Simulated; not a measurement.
# G0W0 on several functionals: GeSe (Pnma), part 2 of 2

How much of the starting functional survives in the G0W0 gap of GeSe (Pnma)?

G0W0 on several functionals, plane waves, PAW. Known limits of the many-body steps: not at the basis limit; no spin-orbit coupling; coarse k mesh.

So far. Step 2 (G0W0 on PBEsol): The gap on the mesh goes from 0.68 eV to 1.15 eV, a correction of +0.47 eV. Between the two edge states, bare exchange in place of the xc potential would open the gap by 4.86 eV, and correlation takes back 4.38 eV.

The database entry behind the starting cell differs from later determinations by our own check (about 0.3 % short), so it need not match the best structure at ambient conditions.

In doubt: masses and optical values from hybrid runs of this build are listed as unsure (step 4), which bears on the screening that GW takes from such a start.

### Step 3. G0W0 on PBE

One-shot GW remembers its start. Another functional's orbitals and levels show by how much.

This step: G0W0 on PBE, plane waves, PAW.

File input.yaml:

```yaml
crystal:
  lattice:
    - [10.79, 0.0, 0.0]
    - [0.0, 3.82, 0.0]
    - [0.0, 0.0, 4.38]
  atoms:
    - { symbol: Ge, position: [0.121, 0.75, 0.894] }
    - { symbol: Ge, position: [0.621, 0.75, 0.606] }
    - { symbol: Ge, position: [0.379, 0.25, 0.394] }
    - { symbol: Ge, position: [0.879, 0.25, 0.106] }
    - { symbol: Se, position: [0.852, 0.75, 0.497] }
    - { symbol: Se, position: [0.352, 0.75, 0.003] }
    - { symbol: Se, position: [0.648, 0.25, 0.997] }
    - { symbol: Se, position: [0.148, 0.25, 0.503] }
kpoints:
  mp_grid: { grid: [2, 4, 4] }
hamiltonian:
  xc: pbe
scf:
  occupations: { method: fixed }
gw:
  n_empty_bands: 1073
  ecut_chi: 190.0
  qp_bands: [v2, c2]
  qp_kpoints: band_edges
  screening: { model: contour_deformation }
```

On the command line:

```sh
> dft run input.yaml --threads 3 --pin off --max-ram 92160MiB --backend cuda --events-out ev --progress --plain --runs-dir out --devices 1 --max-vram 13GiB  # rebuilt from the run's record
```

Numbers of over 12 decimals in the logs are rounded to 6 here.

Log:

```text
GPUs: using 1 of 1 available (devices: 1).
[...]
GPU FFT provider: cuFFT
GPU libraries: cuBLAS 13.8.2, cuFFT 12.4.0, cuSOLVER 12.3.4
Crystal: 8 atoms, lattice volume = 180.534 Å³
Basis set: ecut = 420 eV, 3547 PW (Γ)
Bands: 72, of which v1, the nominal top of the filled ones, is band 60 counted from 1 (59 counted from 0)
Symmetry: 8 space group operations
[...]
k-points: 18 of 32
[...]
GPU buffer pool allocated for 60750 grid points (all kernels)
[...]
SCF iter   1: F=—  HF=-39057.960856 eV  |F-HF|=—  |Δ(HF+E_count)|=         —  Δρ=1.20e-3  dr2=2.92e-3  ethr=1.77e-3  ⟨swp⟩=4.7  Hψ=3907  notcnv=0  defer=169
[...]
SCF iter   6: F=-39057.959961 eV  HF=-39057.959961 eV  |F-HF|=2.80e-8  |Δ(HF+E_count)|=   6.91e-7  Δρ=8.03e-6  dr2=8.71e-8  ethr=8.33e-11  ⟨swp⟩=8.4  Hψ=4827  notcnv=0
SCF 1 converged in 6 iterations: F = -39057.959961 eV  dr2 = 8.71e-8
[...]
NSCF: frozen V_eff on 18 k-points
[...]
G₀W₀ screening: q 1/18
[... further progress lines ...]
SCF converged after 6 iterations
Free energy (F): -39057.959961 eV
[...]
Internal energy: -39057.959961 eV  (E = F + TS)
E sigma→0 (E₀):  -39057.959961 eV
Fermi energy:    8.793721 eV
[...]
--- Band table (eV; the first three rows and the last of 18) ---
  k-point 0: bands = [... 56 lower, 7.5557, 7.7794, 8.0614, 8.7937, 9.5286, 11.5444, 11.6368, 11.6587, ... 8 higher]
  k-point 1: bands = [... 56 lower, 7.5078, 7.8733, 8.5459, 8.6624, 9.9320, 10.4118, 10.9888, 11.2972, ... 8 higher]
  k-point 2: bands = [... 56 lower, 7.8805, 7.8805, 8.4950, 8.4950, 10.2372, 10.2372, 10.9857, 10.9857, ... 8 higher]
  k-point 17: bands = [... 56 lower, 7.3853, 7.3853, 7.3853, 7.3853, 11.4481, 11.4481, 11.4481, 11.4481, ... 8 higher]
[...]
0    59      8.0614   -16.3148     1.3420   -14.3697  0.7442     7.4496     7.4584  root
     0    60      8.7937   -16.4935     0.8449   -15.0888  0.7540     8.2286     8.2339  root
     0    61      9.5286    -8.6635    -3.5685   -12.1042  0.7722     9.4010     9.4008  root
     0    62     11.5444    -7.9055    -4.1371   -11.9070  0.7630    11.4091    11.4087  root
     1    59      8.5459   -16.6621     0.9178   -15.1857  0.7527     7.9816     7.9872  root
     1    60      8.6624   -16.4026     0.7253   -15.1380  0.7538     8.1182     8.1230  root
     1    61      9.9320    -8.7047    -3.7103   -12.3092  0.7703     9.8263     9.8261  root
     1    62     10.4118    -9.4416    -3.7959   -13.1510  0.7701    10.3254    10.3253  root
[...]
15    59      7.2763   -15.5597     1.2135   -13.7629  0.7418     6.6841     6.6930  root
    15    60      7.2763   -15.5597     1.2135   -13.7629  0.7418     6.6841     6.6930  root
    15    61     10.3731    -9.3487    -3.7604   -12.9991  0.7678    10.2633    10.2631  root
    15    62     10.3731    -9.3487    -3.7604   -12.9991  0.7678    10.2633    10.2631  root
```

The job ended after 2.6 min (1 × NVIDIA H100 80GB HBM3 (shared by 6 runs) with 3 threads of AMD EPYC 7R13 (Zen 3), shared host; peak memory 5.8 GiB).

This step gave:

```yaml
bands_summed: 1133
rpa_eps_infinity_on_this_mesh_eigenvalues: 13.15, 14.09, 21.59
plane_waves_in_the_screening_matrix: 1077
q_points_in_the_mesh: 32
g0w0_gap_on_the_mesh: 1.167 eV
k_of_the_valence_top: 0, 0, 0
k_of_the_conduction_bottom: 0, 0, 0
starting_gap_on_the_mesh: 0.7349 eV
z_at_the_valence_top: 0.7540
z_at_the_conduction_bottom: 0.7722
least_direct_g0w0_gap_on_the_computed_points: 1.167 eV
```

Against the run with 2×4×4 mesh, 1073 empty bands, screening to 190 eV on PBEsol, the gap moves by +0.012 eV, while the start moved by +0.05 eV.

### Step 4. G0W0 on HSE06

This step: G0W0 on HSE06, plane waves, PAW.

input.yaml, as its differences from that of step 3:

```diff
@@ -17,3 +17,3 @@
 hamiltonian:
-  xc: pbe
+  xc: hse06
 scf:
```

Log:

```text
GPUs: using 1 of 1 available (devices: 1).
[...]
davidson cushion auto → on  (no smearing: the cushion is to keep the highest requested band from converging to the state above it; pin scf.eigensolver.cushion to override)
[...]
GPU FFT provider: cuFFT
GPU libraries: cuBLAS 13.8.2, cuFFT 12.4.0, cuSOLVER 12.3.4
Crystal: 8 atoms, lattice volume = 180.534 Å³
Basis set: ecut = 420 eV, 3547 PW (Γ)
[...]
1    61     10.1461    -8.3999    -3.6779   -11.8864  0.7938     9.9551     9.9547  root
     1    62     10.6622    -9.1153    -3.8063   -12.7328  0.7935    10.4738    10.4735  root
[...]
15    59      6.8213   -15.5296     1.1201   -14.1229  0.7693     6.5336     6.5348  root
    15    60      6.8213   -15.5296     1.1201   -14.1229  0.7693     6.5336     6.5348  root
    15    61     10.5956    -8.9540    -3.7297   -12.4853  0.7915    10.3977    10.3973  root
    15    62     10.5956    -8.9540    -3.7297   -12.4853  0.7915    10.3977    10.3973  root
[key lines of the parts left out:]
Free energy (F): -39066.972655 eV
Fermi energy:    8.459093 eV
```

It took 7.8 min on 1 × NVIDIA H100 80GB HBM3 (shared by 6 runs) with 3 threads; peak memory 6 GiB.

Numbers from this step:

* bands summed: 1133
* RPA ε∞ on this mesh (eigenvalues): 10.47, 11.06, 14.14
* plane waves in the screening matrix: 1077
* G0W0 gap on the mesh: 1.368 eV
* k of the valence top: 0, 0, 0
* k of the conduction bottom: 0, 0, 0
* starting gap on the mesh: 1.244 eV
* least direct G0W0 gap on the computed points: 1.368 eV

Against the run with 2×4×4 mesh, 1073 empty bands, screening to 190 eV on PBE, the gap moves by +0.20 eV, while the start moved by +0.51 eV.

### Step 5. The starts together

All on the 2×4×4 mesh with 1073 empty bands and screening to 190 eV. Times are wall times on 1 × NVIDIA H100 80GB HBM3 (shared by 6 runs) with 3 threads of AMD EPYC 7R13 (Zen 3), shared host, good to a factor of about two.

| start | starting gap (eV) | shift (eV) | G0W0 gap (eV) | RPA ε∞ (harmonic mean) | Z (valence, conduction) | time |
| --- | --- | --- | --- | --- | --- | --- |
| PBEsol | 0.68 | +0.47 | 1.15 | 16.18 | 0.75, 0.77 | 4 min |
| PBE | 0.73 | +0.43 | 1.17 | 15.52 | 0.75, 0.77 | 2.6 min |
| HSE06 | 1.24 | +0.12 | 1.37 | 11.69 | 0.78, 0.80 | 7.8 min |

The parts of the quasiparticle energy at the two band edges (eV; QP = start + Σx + Σc − Vxc):

| run | edge | start | Σx | Σc | Vxc | Z | QP |
| --- | --- | --- | --- | --- | --- | --- | --- |
| PBEsol | valence top | 8.66 | -16.42 | 0.79 | -15.15 | 0.75 | 8.18 |
| PBEsol | conduction bottom | 9.34 | -8.68 | -3.59 | -12.26 | 0.77 | 9.34 |
| PBE | valence top | 8.79 | -16.49 | 0.84 | -15.09 | 0.75 | 8.23 |
| PBE | conduction bottom | 9.53 | -8.66 | -3.57 | -12.10 | 0.77 | 9.40 |
| HSE06 | valence top | 8.46 | -16.52 | 0.81 | -15.40 | 0.78 | 8.15 |
| HSE06 | conduction bottom | 9.70 | -8.38 | -3.56 | -11.75 | 0.80 | 9.51 |

For a hybrid start, Vxc holds its share of exact exchange.

### Step 6. Outcome

* G0W0@PBEsol: 1.15 eV (start 0.68 eV)
* G0W0@PBE: 1.17 eV (start 0.73 eV)
* G0W0@HSE06: 1.37 eV (start 1.24 eV)
* known limits: not at the basis limit; no spin-orbit coupling; coarse k mesh

The starting gaps span 0.56 eV and the G0W0 gaps 0.21 eV. Between PBEsol and HSE06, 0.21 eV of the 0.56 eV survives, 38 %. HSE06 screens less than PBEsol (ε∞ 11.69 against 16.18). Of the 0.21 eV by which its G0W0 gap is higher, the correlation part gives +0.02 eV, and exchange with the one-particle terms, which follow the orbitals, +0.20 eV. The smallest correction, +0.12 eV, is on HSE06, the start nearest to reproducing itself. Bands and cutoff are finite, so the gap is not at the basis limit. The miss can reach some tenths of an eV and take either sign; the mesh is an error of its own. The 2×4×4 mesh is coarse for this cell (its supercell is 15 Å along the shortest edge). The RPA ε∞ on it, from the PBEsol start, is 13.57, 14.55 and 23.25; such meshes misread the long-range screening, most where the gap is narrow. The many-body steps are scalar-relativistic: spin-orbit coupling is not in them.

[Paths, hosts, dates, memory and timing lines, banners, echoed tables and standing remarks are left out of the program output.]

[Logs are printed without paths, hosts, clocks, repeated set-up lines and the standing remarks that a program may print on its own settings, such as how far it seeks lower states.]

[Runs of the session that timed out or met a known fault of the program may be left out.]

[Cells called generated may have been cut or substituted from an entry of the Crystallography Open Database or the Materials Project.]

[Hosts, paths, dates, database ids (printed as entryN), source tags and the programs' standing remarks are cut or masked in the printed files.]
